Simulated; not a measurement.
# GaGeTe (R-3m): phonons up a ladder of methods

Wanted: the same phonon run on GaGeTe (R-3m) at several levels of theory.

Main program and level: unnamed code; DFT PBEsol, scalar-relativistic, plane waves, PAW; PAW set soft_1, in the first sound run; inputs show where later runs differ.

**What experiment says.**

For GaGeTe, alpha, trigonal layered (as-grown bulk crystal, 300 K), “Layered topological semimetal GaGeTe: new polytype with non-centrosymmetric structure” (2022, arxiv:2207.02576) gives, by Raman scattering: Raman mode (Eg(1)) 41 ± 1 cm⁻¹; Raman mode (A1g(1)) 78 ± 1 cm⁻¹; Raman mode (Eg(2)) 177 ± 2 cm⁻¹; Raman mode (A1g(2)) 205 ± 2 cm⁻¹; Raman mode (Eg(3)) 279 ± 3 cm⁻¹; Raman mode (A1g(3)) 296 ± 1 cm⁻¹.

This is a report of a sequence of runs, with most program output left out.

In doubt: the program warns that the response may not be converged on this k-mesh (steps 4, 8), which bears on dielectric and field responses.

## Step 1: Set-up

It takes space group R-3m (No. 166, trigonal). Conventional cell: a = 4.072 Å, b = 4.072 Å, c = 36.015 Å, α = 90.00°, β = 90.00°, γ = 120.00°. Nearest to Ga lie 1 Ge at 2.44 Å and 3 Te at 2.67 Å. Nearest to Ge lie 1 Ga at 2.44 Å and 3 Ge at 2.48 Å. Te has 3 Ga at 2.67 Å nearest. Farther neighbours and most contacts between anions are not listed.

## Step 2: Relaxation

Harmonic phonons are second derivatives at a point where the forces vanish, and they are wanted at zero stress, so atoms and cell are relaxed first.

File input.yaml:

```yaml
crystal:
  lattice:
    - [2.0360825463, 1.1755328062, 12.0049082522]
    - [-2.0360825463, 1.1755328062, 12.0049082522]
    - [0.0, -2.3510656124, 12.0049082522]
  atoms:
    - { symbol: Ga, position: [0.25459297, 0.25459297, 0.25459297] }
    - { symbol: Ga, position: [0.74540703, 0.74540703, 0.74540703] }
    - { symbol: Ge, position: [0.32223687, 0.32223687, 0.32223687] }
    - { symbol: Ge, position: [0.67776313, 0.67776313, 0.67776313] }
    - { symbol: Te, position: [0.11363475, 0.11363475, 0.11363475] }
    - { symbol: Te, position: [0.88636525, 0.88636525, 0.88636525] }
kpoints:
  mp_grid: { grid: [9, 9, 9] }
hamiltonian:
  xc: pbesol
  pseudopotentials: { kind: paw, paw: { folder: soft_1 }, xc_functional: pbe }
scf:
  occupations: { method: gaussian, width: 0.01 }
output:
  forces: true
  stress: true
  eigenvalues: true
relax:
  adjacent_minimum: "off"
  f_tol: 0.005
  max_steps: 80
  cell: { stress_tol: 0.05 }
```

Command:

```
> dft run input.yaml --threads 16 --pin off --max-ram 61440MiB --backend cuda --events-out ev --progress --plain --runs-dir out --max-vram 78GiB
```

The job ended after 10 s (1 × NVIDIA GB200 with 16 threads of Arm Neoverse V2, shared host; peak memory 1.1 GiB).

Step by step:

```tsv
step	energy less that of the first step (eV)	largest force component (eV/Å)	pressure (GPa)	volume (Å³)
1	0.0000	0.0272	-0.58	172.40
2	-0.0096	0.0893	-0.09	166.49
3	-0.0149	0.0333	0.10	166.05
4	-0.0167	0.0142	0.06	165.19
5	-0.0167	0.0013	-0.01	165.41
6	-0.0155	0.0014	-0.01	165.41
```

The log counts 1 steps on a newly chosen plane-wave basis, not all of them marked here; energy and pressure can jump at such steps.

The run keeps the 12 symmetry operations that it works with, so distortions that break them were not tested.

```tsv
conventional cell, symmetrised	before	after	change
a (Å)	4.072	4.051	-0.5 %
b (Å)	4.072	4.051	-0.5 %
c (Å)	36.015	34.920	-3.0 %
volume (Å³/atom)	28.73	27.57	-4.1 %
```

The atoms that moved most (Å, as changes of fractional coordinates times the final cell):

```tsv
atom	dx	dy	dz	length
Te5	0.000	0.000	0.131	0.131
Te6	0.000	0.000	-0.131	0.131
Ga1	0.000	0.000	-0.082	0.082
Ga2	0.000	0.000	0.082	0.082
Ge3	0.000	0.000	-0.012	0.012
Ge4	0.000	0.000	0.012	0.012
```

Final coordinates:

```cif
data_structure
_symmetry_space_group_name_H-M 'P 1'
_symmetry_Int_Tables_number 1
_cell_length_a 11.8726
_cell_length_b 11.8726
_cell_length_c 11.8726
_cell_angle_alpha 19.645
_cell_angle_beta 19.645
_cell_angle_gamma 19.645
_cell_volume 165.41
loop_
_atom_site_label
_atom_site_type_symbol
_atom_site_fract_x
_atom_site_fract_y
_atom_site_fract_z
_atom_site_occupancy
Ga1 Ga 0.25224 0.25224 0.25224 1
Ga2 Ga 0.74776 0.74776 0.74776 1
Ge3 Ge 0.32189 0.32189 0.32189 1
Ge4 Ge 0.67811 0.67811 0.67811 1
Te5 Te 0.11739 0.11739 0.11739 1
Te6 Te 0.88261 0.88261 0.88261 1
```

Numbers from this step:

* pressure: -0.006819 GPa
* gap on the k-mesh: 0.2803 eV
* volume per atom: 27.57 Å³
* direct gap on mesh: 0.2803 eV

In this step the volume went from 28.73 to 27.57 Å³/atom.

## Step 3: Tight relaxation

Phonons need a cell at rest on their own settings, so the relaxation is repeated with tight tolerances on forces and stress, using the mesh and the filling of the phonon run that follows.

input.yaml, the sections that differ from step 2:

```yaml
crystal:
  lattice:
    - [2.0253676154, 1.169346538, 11.6399340964]
    - [-2.0253676154, 1.169346538, 11.6399340964]
    - [0.0, -2.338693076, 11.6399340964]
  atoms:
    - { symbol: Ga, position: [0.2522435819, 0.2522435819, 0.2522435819] }
    - { symbol: Ga, position: [0.7477564181, 0.7477564181, 0.7477564181] }
    - { symbol: Ge, position: [0.3218932194, 0.3218932194, 0.3218932194] }
    - { symbol: Ge, position: [0.6781067806, 0.6781067806, 0.6781067806] }
    - { symbol: Te, position: [0.1173869947, 0.1173869947, 0.1173869947] }
    - { symbol: Te, position: [0.8826130053, 0.8826130053, 0.8826130053] }
scf:
  occupations: { method: fixed }
relax:
  adjacent_minimum: "off"
  f_tol: 0.001
  max_steps: 60
  cell: { stress_tol: 0.01 }
# kpoints, hamiltonian, output: as in step 2
```

Run time: 6.9 s. Hardware: 1 × NVIDIA GB200 with 16 threads; peak memory 1.1 GiB; 20 s of CPU time.

Little changed from the start: no atom moved by 0.005 Å and no cell edge by 0.1 %.

This step gave:

```yaml
pressure: 8.83e-4 GPa
gap_on_the_k_mesh: 0.2815 eV
volume_per_atom: 27.56 Å³
direct_gap_on_mesh: 0.2818 eV
```

The largest force component left is 0.66 meV/Å and the pressure is 0.001 GPa, within the tolerances set. The cell now holds 27.56 Å³/atom.

## Step 4: Phonons at this level, cutoff 420 eV, k-mesh 9×9×9

Phonons at the base level, against which the other rungs are read.

File input.yaml:

```yaml
crystal:
  lattice:
    - [2.0251707112, 1.1692328553, 11.6375495361]
    - [-2.0251707112, 1.1692328553, 11.6375495361]
    - [0.0, -2.3384657105, 11.6375495361]
  atoms:
    - { symbol: Ga, position: [0.2522183116, 0.2522183116, 0.2522183116] }
    - { symbol: Ga, position: [0.7477816884, 0.7477816884, 0.7477816884] }
    - { symbol: Ge, position: [0.3218834895, 0.3218834895, 0.3218834895] }
    - { symbol: Ge, position: [0.6781165105, 0.6781165105, 0.6781165105] }
    - { symbol: Te, position: [0.1174221547, 0.1174221547, 0.1174221547] }
    - { symbol: Te, position: [0.8825778453, 0.8825778453, 0.8825778453] }
kpoints:
  mp_grid: { grid: [9, 9, 9] }
hamiltonian:
  xc: pbesol
  pseudopotentials: { kind: paw, paw: { folder: soft_1 }, xc_functional: pbe }
scf:
  occupations: { method: fixed }
output:
  eigenvalues: true
phonons:
  method: dfpt
  dielectric: true
  rigid_motions: translations
```

It took 74 s on 1 × NVIDIA GB200 with 16 threads; peak memory 11 GiB; 11 min of CPU time.

Numbers from this step:

```yaml
sum_rule_residual_before_enforcement: 2.97e-4 eV/Å²
miss_of_the_charge_sum_rule: 0.03917 e
estimated_error_of_the_dielectric_tensor: 0.1104
estimated_error_of_the_born_charges: 0.03857 e
point_group: -3m
highest_optical_mode_at_the_zone_centre_no_lo_to_term: 287.5 cm⁻¹
lowest_optical_zone_centre_mode: 39.03 cm⁻¹
mean_high_frequency_dielectric_constant: 13.16
largest_born_charge_third_of_the_trace: 1.804 e
mean_static_dielectric_constant: 14.64
top_of_the_zone_centre_spectrum_with_the_field: 287.5 cm⁻¹
```

Without the LO-TO term. Patterns of degenerate modes are one choice out of their space. Modes at Γ, with each element's share of the kinetic energy:

```tsv
mode	frequency (cm⁻¹)	symmetry	Ga %	Ge %	Te %
1	0.0	acoustic	26	27	47
2	0.0	acoustic	26	27	47
3	0.0	acoustic	26	27	47
4	39.0	Eg	35	0	65
5	39.0	Eg	35	0	65
6	53.4	Eu	9	73	18
7	53.4	Eu	9	73	18
8	73.7	A1g	18	3	79
9	138.7	A2u	4	49	46
10	175.6	Eu	65	0	35
11	175.6	Eu	65	0	35
12	175.6	Eg	65	0	35
13	175.6	Eg	65	0	35
14	202.5	A1g	42	39	18
15	265.9	A2u	70	24	6
16	273.0	Eg	0	100	0
17	273.0	Eg	0	100	0
18	287.5	A1g	40	58	3
```

Displacements in mode 5 (39.0 cm⁻¹), the largest set to 1:
```
Ga1 -0.99  0.02  0.00
Ga2  0.99 -0.02  0.00
Ge3 -0.04  0.00  0.00
Ge4  0.04  0.00  0.00
Te5  1.00 -0.03  0.00
Te6 -1.00  0.03  0.00
```

Displacements in mode 15 (265.9 cm⁻¹), the largest set to 1:
```
Ga1  0.00  0.00  1.00
Ga2  0.00  0.00  1.00
Ge3  0.00  0.00 -0.57
Ge4  0.00  0.00 -0.57
Te5  0.00  0.00 -0.22
Te6  0.00  0.00 -0.22
```

Optical modes at the zone centre, without and with the macroscopic field of the longitudinal modes; each column is sorted by frequency, so a row need not hold one and the same mode. Modes with and without the field, by row:

```tsv
rank among optical modes	no field (cm⁻¹)	q along (1, 0, 0) (cm⁻¹)	q along (0, 0, 1) (cm⁻¹)
1	39	39	39
2	39	39	39
3	53.4	53.4	53.4
4	53.4	53.5	53.4
5	73.7	73.7	73.7
6	138.7	138.7	139.4
7	175.6	175.6	175.6
8	175.6	175.6	175.6
9	175.6	175.6	175.6
10	175.6	188.4	175.6
11	202.5	202.5	202.5
12	265.9	265.9	267.6
13	273	273	273
14	273	273	273
15	287.5	287.5	287.5
```

High-frequency dielectric tensor:

```
13.53  0.00  0.00
 0.00 13.53  0.00
 0.00  0.00 12.42
```

Born charge (rows field, columns displacement) (e), principal values of the symmetric part by kind of site:

```tsv
atom	atoms with these values	low	middle	high	mean
Ga1	2	1.08	2.17	2.17	1.80
Ge3	2	-0.19	0.06	0.06	-0.02
Te5	2	-2.23	-2.23	-0.88	-1.78
```

In full for Ge3:

```
 0.06  0.00  0.00
 0.00  0.06  0.00
 0.00  0.00 -0.19
```

Transverse modes. Infrared lines, with heights relative to the strongest:

```tsv
position (cm⁻¹)	lines merged	relative intensity
39	1	0.0
53	1	0.1
74	1	0.0
139	1	1.9
176	2	100
202	1	0.0
266	1	9.0
273	1	0.0
288	1	0.0
```

Acoustic zeros apart, the lowest mode solved is real, 39.0 cm⁻¹.

## Step 5: Relaxation at the next level, cutoff 420 eV, k-mesh 9×9×9

LDA is the simplest rung. It overbinds, so a smaller cell is to be expected. The cell is relaxed at this level first, starting from the base cell; the level goes from PBEsol, PAW; PAW set soft_1 to LDA, PAW; PAW set soft_1.

This step: DFT LDA, scalar-relativistic, plane waves, PAW; PAW set soft_1.

input.yaml, as its differences from that of step 4:

```diff
@@ -15,3 +15,3 @@
 hamiltonian:
-  xc: pbesol
+  xc: lda
   pseudopotentials: { kind: paw, paw: { folder: soft_1 }, xc_functional: pbe }
@@ -20,6 +20,9 @@
 output:
+  forces: true
+  stress: true
   eigenvalues: true
-phonons:
-  method: dfpt
-  dielectric: true
-  rigid_motions: translations
+relax:
+  adjacent_minimum: "off"
+  f_tol: 0.001
+  max_steps: 60
+  cell: { stress_tol: 0.01 }
```

Run time: 7.5 s. Hardware: 1 × NVIDIA GB200 with 16 threads; peak memory 1.1 GiB.

Relaxation path:

```tsv
step	energy less that of the first step (eV)	largest force component (eV/Å)	pressure (GPa)	volume (Å³)
1	0.0000	0.1502	-1.61	165.34
2	-0.0237	0.2201	0.46	157.63
3	-0.0292	0.0454	0.04	159.18
4	-0.0297	0.0100	-0.02	158.93
5	-0.0297	0.0064	0.00	159.04
6	-0.0297	0.0001	0.00	158.98
7	-0.0284	0.0002	0.00	158.98
```

The log counts 1 steps on a newly chosen plane-wave basis, not all of them marked here; energy and pressure can jump at such steps.

The run keeps the 12 symmetry operations that it works with, so distortions that break them were not tested.

```tsv
conventional cell, symmetrised	before	after	change
a (Å)	4.050	4.013	-0.9 %
b (Å)	4.050	4.013	-0.9 %
c (Å)	34.913	34.202	-2.0 %
volume (Å³/atom)	27.56	26.50	-3.8 %
```

The atoms that moved most (Å, as changes of fractional coordinates times the final cell):

```tsv
atom	dx	dy	dz	length
Te6	0.000	0.000	-0.042	0.042
Te5	0.000	0.000	0.042	0.042
Ga2	0.000	0.000	0.027	0.027
Ga1	0.000	0.000	-0.027	0.027
```

This step gave:

```yaml
pressure: -0.001050 GPa
gap_on_the_k_mesh: 0.1465 eV
volume_per_atom: 26.50 Å³
direct_gap_on_mesh: 0.2679 eV
```

The volume is 26.50 Å³/atom, -3.8 % against the base level.

## Step 6: Phonons at this level, cutoff 420 eV, k-mesh 9×9×9 (run 2)

Phonons at this level's own cell.

input.yaml, the sections that differ from step 5:

```yaml
crystal:
  lattice:
    - [2.0063297656, 1.1583550303, 11.4008307429]
    - [-2.0063297656, 1.1583550303, 11.4008307429]
    - [0.0, -2.3167100605, 11.4008307429]
  atoms:
    - { symbol: Ga, position: [0.2514216981, 0.2514216981, 0.2514216981] }
    - { symbol: Ga, position: [0.7485783019, 0.7485783019, 0.7485783019] }
    - { symbol: Ge, position: [0.3217663238, 0.3217663238, 0.3217663238] }
    - { symbol: Ge, position: [0.6782336762, 0.6782336762, 0.6782336762] }
    - { symbol: Te, position: [0.1186557065, 0.1186557065, 0.1186557065] }
    - { symbol: Te, position: [0.8813442935, 0.8813442935, 0.8813442935] }
output:
  eigenvalues: true
phonons:
  method: dfpt
# kpoints, hamiltonian, scf: as in step 5
# relax: removed
```

Wall time 13 s (1 × NVIDIA GB200 with 16 threads); peak memory 5 GiB; 58 s of CPU time.

The highest optical mode at the zone centre (no LO-TO term) is 292.8 cm⁻¹, +5.3 cm⁻¹ against the base run, at a volume -3.8 % from the base. Acoustic zeros apart, the lowest mode solved is real, 41.0 cm⁻¹.

## Step 7: Relaxation at the next level, cutoff 500 eV, k-mesh 9×9×9

The meta-GGA r2SCAN uses the kinetic energy density and often gives cells nearer experiment than a GGA. The cell is relaxed at this level first, starting from the base cell; the level goes from PBEsol, PAW; PAW set soft_1 to r2SCAN, PAW; PAW set soft_1, with a cutoff of 500 eV.

This step: DFT r2SCAN, scalar-relativistic, plane waves, PAW; PAW set soft_1.

File input.yaml:

```yaml
crystal:
  lattice:
    - [2.0251707112, 1.1692328553, 11.6375495361]
    - [-2.0251707112, 1.1692328553, 11.6375495361]
    - [0.0, -2.3384657105, 11.6375495361]
  atoms:
    - { symbol: Ga, position: [0.2522183116, 0.2522183116, 0.2522183116] }
    - { symbol: Ga, position: [0.7477816884, 0.7477816884, 0.7477816884] }
    - { symbol: Ge, position: [0.3218834895, 0.3218834895, 0.3218834895] }
    - { symbol: Ge, position: [0.6781165105, 0.6781165105, 0.6781165105] }
    - { symbol: Te, position: [0.1174221547, 0.1174221547, 0.1174221547] }
    - { symbol: Te, position: [0.8825778453, 0.8825778453, 0.8825778453] }
kpoints:
  mp_grid: { grid: [9, 9, 9] }
hamiltonian:
  xc: r2scan
  pseudopotentials: { kind: paw, paw: { folder: soft_1 } }
scf:
  occupations: { method: fixed }
output:
  forces: true
  stress: true
  eigenvalues: true
relax:
  adjacent_minimum: "off"
  f_tol: 0.001
  max_steps: 60
  cell: { stress_tol: 0.01 }
```

Run time: 14 s. Hardware: 1 × NVIDIA GB200 with 16 threads; peak memory 1.1 GiB.

Relaxation path:

```tsv
step	energy less that of the first step (eV)	largest force component (eV/Å)	pressure (GPa)	volume (Å³)
1	0.0000	0.0994	0.62	165.34
2	0.0008	0.2545	0.22	173.77
3	-0.0191	0.0282	0.05	171.62
4	-0.0199	0.0115	0.02	171.57
5	-0.0199	0.0058	0.01	171.83
6	-0.0199	0.0005	0.00	172.02
7	-0.0199	0.0003	0.00	172.07
8	-0.0213	0.0002	0.01	172.07
9	-0.0213	0.0002	0.00	172.18
10	-0.0213	0.0002	0.00	172.18
```

The log counts 2 steps on a newly chosen plane-wave basis, not all of them marked here; energy and pressure can jump at such steps.

Forces are held to the 12 operations that the run works with; a distortion that breaks them can't arise in this run.

```tsv
conventional cell, symmetrised	before	after	change
a (Å)	4.050	4.069	+0.5 %
b (Å)	4.050	4.069	+0.5 %
c (Å)	34.913	36.016	+3.2 %
volume (Å³/atom)	27.56	28.70	+4.1 %
```

The atoms that moved most (Å, as changes of fractional coordinates times the final cell):

```tsv
atom	dx	dy	dz	length
Te6	0.000	0.000	0.139	0.139
Te5	0.000	0.000	-0.139	0.139
Ga2	0.000	0.000	-0.088	0.088
Ga1	0.000	0.000	0.088	0.088
Ge4	0.000	0.000	-0.014	0.014
Ge3	0.000	0.000	0.014	0.014
```

The relaxed structure:

```xyz
6
Lattice="2.0347 1.1747 12.0053 -2.0347 1.1747 12.0053 0.0000 -2.3495 12.0053" Properties=species:S:1:pos:R:3 pbc="T T T"
Ga    0.0000    0.0000    9.1723
Ga    0.0000    0.0000   26.8435
Ge    0.0000    0.0000   11.6065
Ge    0.0000    0.0000   24.4093
Te    0.0000    0.0000    4.0898
Te    0.0000    0.0000   31.9259
```

The volume is 28.70 Å³/atom, +4.1 % against the base level.

## Step 8: Phonons at this level, cutoff 500 eV, k-mesh 9×9×9

File input.yaml:

```yaml
crystal:
  lattice:
    - [2.0347264, 1.1747498348, 12.0052596425]
    - [-2.0347264, 1.1747498348, 12.0052596425]
    - [0.0, -2.3494996695, 12.0052596425]
  atoms:
    - { symbol: Ga, position: [0.2546750463, 0.2546750463, 0.2546750463] }
    - { symbol: Ga, position: [0.7453249537, 0.7453249537, 0.7453249537] }
    - { symbol: Ge, position: [0.3222611502, 0.3222611502, 0.3222611502] }
    - { symbol: Ge, position: [0.6777388498, 0.6777388498, 0.6777388498] }
    - { symbol: Te, position: [0.1135569631, 0.1135569631, 0.1135569631] }
    - { symbol: Te, position: [0.8864430369, 0.8864430369, 0.8864430369] }
kpoints:
  mp_grid: { grid: [9, 9, 9] }
hamiltonian:
  xc: r2scan
  pseudopotentials: { kind: paw, paw: { folder: soft_1 } }
scf:
  occupations: { method: fixed }
output:
  eigenvalues: true
phonons:
  method: dfpt
  dielectric: true
  rigid_motions: translations
```

Run time: 9.4 min. Hardware: 1 × NVIDIA GB200 with 16 threads; peak memory 28 GiB.

Without the LO-TO term. Patterns of degenerate modes are one choice out of their space. Modes at Γ, with each element's share of the kinetic energy:

```tsv
mode	frequency (cm⁻¹)	symmetry	Ga %	Ge %	Te %
1	0.0	acoustic	26	27	47
2	0.0	acoustic	26	27	47
3	0.0	acoustic	26	27	47
4	40.1	Eg	34	0	66
5	40.1	Eg	34	0	66
6	58.6	Eu	9	73	18
7	58.6	Eu	9	73	18
8	74.8	A1g	18	3	79
9	142.0	A2u	4	49	47
10	177.3	Eu	65	0	35
11	177.3	Eu	65	0	35
12	177.5	Eg	66	0	34
13	177.5	Eg	66	0	34
14	208.6	A1g	44	37	19
15	270.1	A2u	70	24	6
16	274.4	Eg	0	100	0
17	274.4	Eg	0	100	0
18	293.8	A1g	37	60	2
```

The highest optical mode at the zone centre (no LO-TO term) is 293.8 cm⁻¹, +6.3 cm⁻¹ against the base run, at a volume +4.1 % from the base. Acoustic zeros apart, the lowest mode solved is real, 40.1 cm⁻¹.

(Part 1 of 2 ends here.)

[Logs are printed without paths, hosts, clocks, repeated set-up lines and the standing remarks that a program may print on its own settings, such as how far it seeks lower states.]

[Hosts, paths, dates, database ids (printed as entryN), source tags and the programs' standing remarks are cut or masked in the printed files.]
